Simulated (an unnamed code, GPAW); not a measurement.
**CdF2 (model structure) sheet: optical absorption**

Aim: how much light one layer of CdF2 (model structure) absorbs, and at which energies. The cell was made here by substitution or stacking, whether or not such a phase is known. The cell is first relaxed with the unnamed code.

Method: DFT, PBE, plane-wave PAW (GPAW data sets), scalar-relativistic, RPA, optical limit, in GPAW 26.7.0.

**1. Starting point**

The cell holds 3 atoms: 1 Cd and 2 F. Cell: a = 2.960 Å, b = 2.960 Å, c = 28.210 Å, α = 90.0°, β = 90.0°, γ = 60.2°. All Cl replaced by F in a single layer of CdCl2. Vacuum lies along c. The height across the vacuum is the one that the program set for its solve, not the one typed.

**2. Relaxation**

The structure was built or cut out here, so it is relaxed before any spectrum is computed.

This step: DFT, PBE, plane-wave PAW, default files, scalar-relativistic, relaxation (unnamed code).

File input.yaml:

```yaml
crystal:
  lattice:
    - [2.95993756, 0.0, 0.0]
    - [1.47006705, 2.56882686, 0.0]
    - [0.0, 0.0, 18.87396684]
  atoms:
    - { symbol: Cd, position: [0.66717091, 0.66549302, 0.5] }
    - { symbol: F, position: [-5.0e-09, 5.0e-09, 0.55841449] }
    - { symbol: F, position: [0.334341825, 0.330986035, 0.44158551] }
  periodic: [true, true, false]
kpoints:
  mp_grid: { grid: [9, 9, 1] }
scf:
  occupations: { method: fermi_dirac, width: 0.05 }
hamiltonian:
  xc: pbe
output:
  forces: true
  stress: true
  write_density: true
  write_potential: true
  elf: true
  volumetric_format: npy
relax:
  f_tol: 0.02
  max_steps: 50
  cell: {}
```

Launch:

```bash
$ dft run input.yaml --threads 1 --pin off --max-ram 4096MiB --backend cpu --events-out ev --progress --plain --runs-dir out
```

Numbers of over 12 decimals in the logs are rounded to 6 here.

Log:

```text
Warning: crystal.periodic: the lattice vector that does not repeat stood 0.000° off the slab's normal, 18.874 Å along it as the deck builds it. The run solves the slab on a vector along the normal, 28.210 Å long, with every atom where it was (on the deck's vector they left 16.67 Å outside them, and the widest stretch free of ions among them is 1.10 Å). A fractional position that the run reports is one of the run's ce [...]
crystal.periodic: the lattice vector that does not repeat stood 0.000° off the slab's normal, 18.874 Å along it as the deck builds it. The run solves the slab on a vector along the normal, 28.210 Å long, with every atom where it was (on the deck's vector they left 16.67 Å outside them, and the widest stretch free of ions among them is 1.10 Å). A fractional position that the run reports is one of the run's cell, which [...]
Engine: dft, aarch64-unknown-linux-gnu
Pseudopotentials: kind: paw
Pseudopotential: Cd, paw, valence charge 20, recommended cutoff 420 eV (normal), Cd.paw
Pseudopotential: F, paw, valence charge 7, recommended cutoff 420 eV (normal), F.paw
Functional definition: PBE
  parameter kappa = 0.804
  parameter beta = 0.066725
  exchange = pbe_x(kappa = kappa, mu = beta*pi^2/3)
  correlation = pbe_c(beta = beta)
Crystal: 3 atoms, lattice volume = 214.497 Å³
Basis set: ecut = 420 eV, 4111 PW (Γ), exchange–correlation on 40×40×384 points (8 copies of the dense FFT grid, shifted against one another)
Bands: 21, of which v1, the nominal top of the filled ones, is band 17 counted from 1 (16 counted from 0)
Symmetry: 2 space group operations
Space group: P-1 (ITA 2), of the structure as read, at distance tolerance 6.0e-5 Å
k-points: 41 of 81
Non-local potential: Cd, projectors of the file, l = 0: 3, l = 1: 2, l = 2: 2, l = 3: 1
Non-local potential: F, projectors of the file, l = 0: 2, l = 1: 2, l = 2: 1
PAW form: soft (Blöchl's): semilocal exchange-correlation on the pseudo side does not see the compensation charge
PAW one-centre angular grid: Cd, 590 points (default); XC on 64 Gauss nodes
PAW one-centre angular grid: F, 110 points (default); XC on 64 Gauss nodes
Initial density: superposition of atomic densities (neutral atoms: chi_scale 0, normalization atom), corrected by the library's trained network
Initial wavefunctions: pseudopotential atomic-orbital guess
Functional: x = pbe(κ = 0.804, μ = 0.219515), c = pbe(β = 0.066725)
SCF iter   1: F=—  HF=-9869.712675 eV  |F-HF|=—  |Δ(HF+E_count)|=         —  Δρ=1.90e-3  dr2=1.12e-2  ethr=1.77e-3  ⟨swp⟩=12.1  Hψ=6739  notcnv=0
preconditioner: auto → Resta (q_TF=auto, 2.007 Å⁻¹)  ε∞=1.6  [insulator: Δε(μ)=4.263 eV  Ē_g=16.601 eV  σ=0.050 eV  W_gap=1.00  n_scr=18 (ndim 8)  ℏωp=12.9 eV  f_vac=0.827  D(μ)=0.00/eV (n_scr^D=0)  ε∞_Penn≈1.6  vacuum switching on, ρ_ref=2.0e-2 e/Å³]
SCF iter   2: F=—  HF=-9869.708914 eV  |F-HF|=—  |Δ(HF+E_count)|=   3.76e-3  Δρ=8.36e-4  dr2=1.85e-3  ethr=3.29e-5  ⟨swp⟩=4.5  Hψ=2627  notcnv=0
SCF iter   3: F=—  HF=-9869.708428 eV  |F-HF|=—  |Δ(HF+E_count)|=   4.85e-4  Δρ=3.38e-4  dr2=3.78e-4  ethr=5.43e-6  ⟨swp⟩=3.8  Hψ=2235  notcnv=0
SCF iter   4: F=—  HF=-9869.708636 eV  |F-HF|=—  |Δ(HF+E_count)|=   2.08e-4  Δρ=6.00e-5  dr2=1.06e-5  ethr=1.11e-6  ⟨swp⟩=4.5  Hψ=1885  notcnv=0
SCF iter   5: F=—  HF=-9869.708727 eV  |F-HF|=—  |Δ(HF+E_count)|=   9.07e-5  Δρ=2.21e-5  dr2=6.59e-7  ethr=3.13e-8  ⟨swp⟩=4.0  Hψ=2395  notcnv=0
SCF iter   6: F=-9869.708728 eV  HF=-9869.708728 eV  |F-HF|=3.45e-7  |Δ(HF+E_count)|=   8.47e-7  Δρ=5.48e-6  dr2=4.46e-8  ethr=2.94e-10  ⟨swp⟩=14.5  Hψ=8523  notcnv=0
SCF 1 converged in 6 iterations: F = -9869.708728 eV  dr2 = 4.46e-8
  greatest PAW one-centre occupation: 1.001 electrons in one spin orbital (limit 2), on the Cd atom at site 0 (counted from 0), in its partial waves of l = 1
relax step   1: F+E_penalty+E_count = -9869.70872828 eV  Δ(F+E_penalty+E_count) = +0.000e0 eV  max|allowed force component| = 3.866e0 eV/Å  Δτ_max = 0.0000 Å  P = +32.822 N/m  Ω = 214.497 Å³  fix = [c, alpha, beta]  reactions: c +0.000 N/m; alpha +0.000, beta +0.000 N/m/rad  (6 SCF iters, dr2 threshold 1.00e-7 eV, accepted)
Crystal: 3 atoms, lattice volume = 235.833 Å³
Basis set: ecut = 420 eV, 4607 PW (Γ), exchange–correlation on 40×40×384 points (8 copies of the dense FFT grid, shifted against one another)
Initial density: handed on by an earlier stage of this run
Initial wavefunctions: those handed on with the density
iter 1 solved again at ethr=4.13e-4 eV; its pass at ethr=3.10e-3 eV (dr2=1.40e-1 eV) is discarded
SCF iter   1: F=—  HF=-9871.195850 eV  |F-HF|=—  |Δ(HF+E_count)|=         —  Δρ=9.34e-3  dr2=1.41e-1  ethr=4.13e-4  ⟨swp⟩=2.0  Hψ=7037  notcnv=0
preconditioner: auto → none  [insulator: Δε(μ)=3.887 eV  Ē_g=15.608 eV  σ=0.050 eV  W_gap=1.00  n_scr=16 (ndim 8)  ℏωp=12.3 eV  f_vac=0.826  D(μ)=0.00/eV (n_scr^D=0)  ε∞_Penn≈1.6]
SCF iter   2: F=—  HF=-9871.147170 eV  |F-HF|=—  |Δ(HF+E_count)|=   4.87e-2  Δρ=2.78e-3  dr2=1.04e-2  ethr=4.13e-4  ⟨swp⟩=4.0  Hψ=1841  notcnv=0
SCF iter   3: F=—  HF=-9871.144802 eV  |F-HF|=—  |Δ(HF+E_count)|=   2.37e-3  Δρ=1.13e-3  dr2=1.50e-3  ethr=3.05e-5  ⟨swp⟩=3.0  Hψ=1923  notcnv=0
SCF iter   4: F=—  HF=-9871.144814 eV  |F-HF|=—  |Δ(HF+E_count)|=   1.18e-5  Δρ=4.19e-4  dr2=1.80e-4  ethr=4.40e-6  ⟨swp⟩=3.2  Hψ=1759  notcnv=0
SCF iter   5: F=—  HF=-9871.145004 eV  |F-HF|=—  |Δ(HF+E_count)|=   1.90e-4  Δρ=1.58e-4  dr2=2.38e-5  ethr=5.31e-7  ⟨swp⟩=2.9  Hψ=1787  notcnv=0
SCF iter   6: F=—  HF=-9871.145022 eV  |F-HF|=—  |Δ(HF+E_count)|=   1.78e-5  Δρ=2.35e-5  dr2=5.75e-7  ethr=6.99e-8  ⟨swp⟩=3.1  Hψ=1819  notcnv=0
SCF iter   7: F=-9871.145023 eV  HF=-9871.145023 eV  |F-HF|=5.23e-9  |Δ(HF+E_count)|=   9.45e-7  Δρ=3.47e-6  dr2=9.25e-9  ethr=8.82e-10  ⟨swp⟩=13.9  Hψ=8328  notcnv=0
SCF 2 converged in 7 iterations: F = -9871.145023 eV  dr2 = 9.25e-9
relax step   2: F+E_penalty+E_count = -9871.14502320 eV  Δ(F+E_penalty+E_count) = -1.436e0 eV  max|allowed force component| = 1.039e0 eV/Å  Δτ_max = 0.0891 Å  P = +12.951 N/m  Ω = 235.833 Å³  energy of the carried Pulay correction = -1.425e-2 eV  fix = [c, alpha, beta]  reactions: c +0.000 N/m; alpha -0.000, beta +0.000 N/m/rad  (7 SCF iters, dr2 threshold 3.00e-7 eV, accepted)
Crystal: 3 atoms, lattice volume = 258.264 Å³
Basis set: ecut = 420 eV, 5131 PW (Γ), exchange–correlation on 40×40×384 points (8 copies of the dense FFT grid, shifted against one another)
iter 1 solved again at ethr=8.90e-5 eV; its pass at ethr=3.10e-3 eV (dr2=3.03e-2 eV) is discarded
[...]
relax step   7: F+E_penalty+E_count = -9871.79933236 eV  Δ(F+E_penalty+E_count) = -2.263e-1 eV  max|allowed force component| = 5.451e-3 eV/Å  Δτ_max = 0.0000 Å  P = +4.068 N/m  Ω = 271.806 Å³  fix = [c, alpha, beta]  reactions: c -0.000 N/m; alpha -0.000, beta +0.000 N/m/rad  stress off target by 4.10e0 N/m on what of the cell is left free  SCF on the basis re-selected at this cell (its energy is not comparable with the rows above)  (9 SCF iters)
relax step   8: F+E_penalty+E_count = -9871.88676901 eV  Δ(F+E_penalty+E_count) = -8.744e-2 eV  max|allowed force component| = 1.132e-2 eV/Å  Δτ_max = 0.0552 Å  P = +2.253 N/m  Ω = 285.776 Å³  energy of the carried Pulay correction = -1.033e-2 eV  fix = [c, alpha, beta]  reactions: c +0.000 N/m; alpha -0.000, beta +0.000 N/m/rad  (7 SCF iters, dr2 threshold 3.00e-7 eV, accepted)
relax step   9: F+E_penalty+E_count = -9871.91079533 eV  Δ(F+E_penalty+E_count) = -2.403e-2 eV  max|allowed force component| = 1.175e-2 eV/Å  Δτ_max = 0.0811 Å  P = -0.164 N/m  Ω = 305.760 Å³  energy of the carried Pulay correction = -3.399e-2 eV  fix = [c, alpha, beta]  reactions: c +0.000 N/m; alpha +0.000, beta -0.000 N/m/rad  (7 SCF iters, dr2 threshold 3.00e-7 eV, accepted)
relax step  10: F+E_penalty+E_count = -9871.91341742 eV  Δ(F+E_penalty+E_count) = -2.622e-3 eV  max|allowed force component| = 1.476e-3 eV/Å  Δτ_max = 0.0082 Å  P = +0.037 N/m  Ω = 304.041 Å³  energy of the carried Pulay correction = -3.172e-2 eV  fix = [c, alpha, beta]  reactions: c +0.000 N/m; alpha -0.000, beta +0.000 N/m/rad  (6 SCF iters, dr2 threshold 5.15e-8 eV, accepted)
relax step  11: F+E_penalty+E_count = -9871.95415170 eV  Δ(F+E_penalty+E_count) = -4.073e-2 eV  max|allowed force component| = 3.526e-3 eV/Å  Δτ_max = 0.0000 Å  P = +0.441 N/m  Ω = 304.041 Å³  fix = [c, alpha, beta]  reactions: c -0.000 N/m; alpha -0.000, beta +0.000 N/m/rad  stress off target by 4.48e-1 N/m on what of the cell is left free  SCF on the basis re-selected at this cell (its energy is not comparable with the rows above)  (8 SCF iters)
relax step  12: F+E_penalty+E_count = -9871.95430417 eV  Δ(F+E_penalty+E_count) = -1.525e-4 eV  max|allowed force component| = 5.541e-3 eV/Å  Δτ_max = 0.0101 Å  P = +0.092 N/m  Ω = 307.168 Å³  energy of the carried Pulay correction = -1.708e-3 eV  fix = [c, alpha, beta]  reactions: c +0.000 N/m; alpha -0.000, beta +0.000 N/m/rad  (7 SCF iters, dr2 threshold 3.00e-7 eV, accepted)
relax step  13: F+E_penalty+E_count = -9871.95384133 eV  Δ(F+E_penalty+E_count) = +4.628e-4 eV  max|allowed force component| = 2.881e-3 eV/Å  Δτ_max = 0.0053 Å  P = +0.015 N/m  Ω = 308.202 Å³  energy of the carried Pulay correction = -2.307e-3 eV  fix = [c, alpha, beta]  reactions: c -0.000 N/m; alpha -0.000, beta +0.000 N/m/rad  (6 SCF iters, dr2 threshold 1.50e-8 eV, accepted)
iter 1 solved again at ethr=1.08e-6 eV; its pass at ethr=3.10e-3 eV (dr2=3.67e-4 eV) is discarded
SCF iter   1: F=—  HF=-9871.955970 eV  |F-HF|=—  |Δ(HF+E_count)|=         —  Δρ=6.26e-5  dr2=1.74e-6  ethr=1.08e-6  ⟨swp⟩=4.3  Hψ=8681  notcnv=0
preconditioner: auto → none  [insulator: Δε(μ)=3.872 eV  Ē_g=14.496 eV  σ=0.050 eV  W_gap=1.00  n_scr=16 (ndim 8)  ℏωp=10.8 eV  f_vac=0.838  D(μ)=0.00/eV (n_scr^D=0)  ε∞_Penn≈1.6]
SCF iter   2: F=—  HF=-9871.956194 eV  |F-HF|=—  |Δ(HF+E_count)|=   2.24e-4  Δρ=2.77e-5  dr2=7.66e-7  ethr=5.13e-9  ⟨swp⟩=3.2  Hψ=1952  notcnv=0
SCF iter   3: F=—  HF=-9871.956246 eV  |F-HF|=—  |Δ(HF+E_count)|=   5.26e-5  Δρ=1.66e-5  dr2=1.97e-7  ethr=2.25e-9  ⟨swp⟩=2.6  Hψ=1434  notcnv=0
SCF iter   4: F=—  HF=-9871.956275 eV  |F-HF|=—  |Δ(HF+E_count)|=   2.88e-5  Δρ=1.60e-6  dr2=2.23e-9  ethr=5.79e-10  ⟨swp⟩=3.0  Hψ=1744  notcnv=0
SCF iter   5: F=—  HF=-9871.956276 eV  |F-HF|=—  |Δ(HF+E_count)|=   9.05e-7  Δρ=2.67e-7  dr2=9.46e-11  ethr=6.57e-12  ⟨swp⟩=3.4  Hψ=1950  notcnv=0
SCF iter   6: F=-9871.956276 eV  HF=-9871.956276 eV  |F-HF|=3.64e-12  |Δ(HF+E_count)|=   4.47e-8  Δρ=4.40e-8  dr2=2.10e-12  ethr=1.00e-12  ⟨swp⟩=15.0  Hψ=6263  notcnv=0
SCF 14 converged in 6 iterations: F = -9871.956276 eV  dr2 = 2.10e-12
relax step  14: F+E_penalty+E_count = -9871.95627624 eV  Δ(F+E_penalty+E_count) = -2.435e-3 eV  max|allowed force component| = 3.126e-3 eV/Å  Δτ_max = 0.0000 Å  P = +0.033 N/m  Ω = 308.202 Å³  fix = [c, alpha, beta]  reactions: c +0.000 N/m; alpha -0.000, beta +0.000 N/m/rad  stress off target by 3.54e-2 N/m on what of the cell is left free  SCF on the basis re-selected at this cell (its energy is not comparable with the rows above)  (6 SCF iters)
basis re-selected at this cell: Δ(F+E_penalty+E_count) = -2.435e-3 eV, ΔP = +0.018 N/m vs the last step (what re-selecting the basis moved, of the pressure what is left beyond the Pulay correction that the steps carried, after the strain that the cell walked since its last selection, with what the two solves' SCF thresholds leave and, on support functions, any second-order correction that the steps lacked; it is no m [...]
WARN: The output density's exchange-correlation potential varies sharply where the density is thin. Do not read a vacuum level from v_tot or v_xc, or from such a field of the output density. On a cell that repeats whose density bears no net charge and no dipole along the vacuum's axis use v_es (v_loc + v_h of the components); under efield.dipole_correction with no amplitude use v_es + v_field, which holds any externa [...]
SCF converged after 6 iterations
Free energy (F): -9871.956276 eV
Harris-Foulkes:  -9871.956276 eV  (|F-HF|=3.64e-12)
Internal energy: -9871.956276 eV  (E = F + TS)
E sigma→0 (E₀):  -9871.956276 eV
Fermi energy:    -6.781733 eV
--- Per-component energies (eV) ---
  E_band       = -994.729537
  E_kinetic    = 916.391621
  E_local      = -63336.667349  (includes V_loc(G=0)·N_el)
  E_nonlocal   = 183.627336
  E_hartree    = 31171.389708
  E_xc         = -334.593782
  E_vxc        = -423.775817  (∫ρ·V_xc dr)
  E_paw        = -4487.243793  (= ΣΔE_a)
  E_vpaw       = -677.088748  (= ΣTr[D̂ρ^β])
  E_aug_tail   = 0.004128  (compensation charges beyond the density's cutoff)
  E_ewald      = 26015.135855
  E_smearing   = -0.000000  (= −TS)
  E_closure    = 0.000000  (closes the sum)
  Σ components = -9871.956276   (vs F -9871.956276, Δ=0.00e0)
--- Forces (eV/Å), atoms counted from 1 ---
  atom   1  Cd     0.00000000     0.00000000     0.00000000
  atom   2  F      0.00008764     0.00005453     0.00312590
  atom   3  F     -0.00008764    -0.00005453    -0.00312590
  max |Σ_I F_I| component: 0.00e0 eV/Å
--- 2D stress c σ (N/m, compression-positive) ---
        0.035280       0.000607      -0.000000
        0.000607       0.031584      -0.000000
       -0.000000      -0.000000       0.000000
  P = ½ c Tr σ = 0.0334 N/m
--- Band table (eV; the first three rows and the last of 41) ---
  k-point 0: bands = [... 13 lower, -9.9441, -9.5962, -8.7920, -8.7917, -4.9197, -1.5245 (-1.5245°), -0.0966, 0.1919]
  k-point 1: bands = [... 13 lower, -9.9151, -9.5457, -8.9516, -8.8173, -4.5805, -1.2885 (-1.2885°), 0.0867, 0.3949]
  k-point 2: bands = [... 13 lower, -10.0805, -9.4695, -9.2453, -8.8479, -3.7102, -0.6538 (-0.6538°), 0.6265, 0.9950]
  k-point 40: bands = [... 13 lower, -10.5995, -9.8437, -9.0813, -8.8827, -1.3256, 0.7793, 1.7311, 3.1045]
  ° read free of the cell's end (the report's vacuum.weakly_bound_levels)
--- Relaxed structure (11 steps of the walk, 11 accepted, 3 SCFs on fresh bases) ---
  F+E_penalty+E_count = -9871.95627624 eV   max|allowed force component| = 3.126e-3 eV/Å   (the final SCF, on the basis selected at the relaxed cell)
  cell:  # Å, volume = 308.2024 Å³
    - [3.551576, 0.00678145, 0]
    - [1.769792, 3.079554, 0]
    - [0, 0, 28.210053]
  atoms:
    - { symbol: Cd, position: [0.667171, 0.665493, 0.334526] }
    - { symbol: F, position: [0.000497574, -0.00116898, 0.369783] }
    - { symbol: F, position: [0.333844, 0.332155, 0.299268] }
```

The job ended after 3 min (1 thread of Arm Neoverse V1, shared host; peak memory 0.58 GiB).

With the open boundary the program solves in a cell lengthened to 28.2 Å along the normal; volumes below are of that cell.

Relaxation path:

| step | energy less that of the first step (eV) | largest force component (eV/Å) | volume (Å³) |
| --- | --- | --- | --- |
| 1 | 0.0000 | 3.8661 | 214.50 |
| 2 | -1.4363 | 1.0395 | 235.83 |
| 3 | -1.8121 | 0.2664 | 258.26 |
| 4 | -1.8291 | 0.0188 | 281.91 |
| 5 | -1.8645 | 0.0242 | 271.20 |
| 6 | -1.8644 | 0.0033 | 271.81 |
| 7* | -2.0906 | 0.0055 | 271.81 |
| 8 | -2.1780 | 0.0113 | 285.78 |
| 9 | -2.2021 | 0.0118 | 305.76 |
| 10 | -2.2047 | 0.0015 | 304.04 |
| 11* | -2.2454 | 0.0035 | 304.04 |
| 12 | -2.2456 | 0.0055 | 307.17 |
| 13 | -2.2451 | 0.0029 | 308.20 |
| 14* | -2.2475 | 0.0031 | 308.20 |

Relaxation steps marked * repeat the geometry before them on a plane-wave basis chosen anew for their cell, so energy and pressure can jump there.

The run keeps the 2 symmetry operations that it works with, so distortions that break them were not tested.

| cell as run | before | after | change |
| --- | --- | --- | --- |
| a (Å) | 2.960 | 3.552 | +20.0 % |
| b (Å) | 2.960 | 3.552 | +20.0 % |
| γ (°) | 60.22 | 60.01 | -0.4 % |

The atoms that moved most (Å, along periodic axes as changes of fractional coordinates times the final cell, across vacuum about the mean position):

| atom | dx | dy | dz | length |
| --- | --- | --- | --- | --- |
| F3 | 0.000 | 0.004 | 0.108 | 0.108 |
| F2 | 0.000 | -0.004 | -0.108 | 0.108 |

The relaxed structure:

```cif
data_structure
_symmetry_space_group_name_H-M 'P 1'
_symmetry_Int_Tables_number 1
_cell_length_a 3.5516
_cell_length_b 3.5519
_cell_length_c 28.2101
_cell_angle_alpha 90.000
_cell_angle_beta 90.000
_cell_angle_gamma 60.005
_cell_volume 308.20
loop_
_atom_site_label
_atom_site_type_symbol
_atom_site_fract_x
_atom_site_fract_y
_atom_site_fract_z
_atom_site_occupancy
Cd1 Cd 0.66717 0.66549 0.33453 1
F2 F 0.00050 0.99883 0.36978 1
F3 F 0.33384 0.33216 0.29927 1
```

The relaxation ends with a largest force component of 0.0031 eV/Å.

[end of part 1 of 2]

[Machine, clock and banner lines and Python warnings are left out of the logs.]

[Logs are printed without paths, hosts, clocks, repeated set-up lines and the standing remarks that a program may print on its own settings, such as how far it seeks lower states.]

[Hosts, paths, dates, database ids (printed as entryN), source tags and the programs' standing remarks are cut or masked in the printed files.]
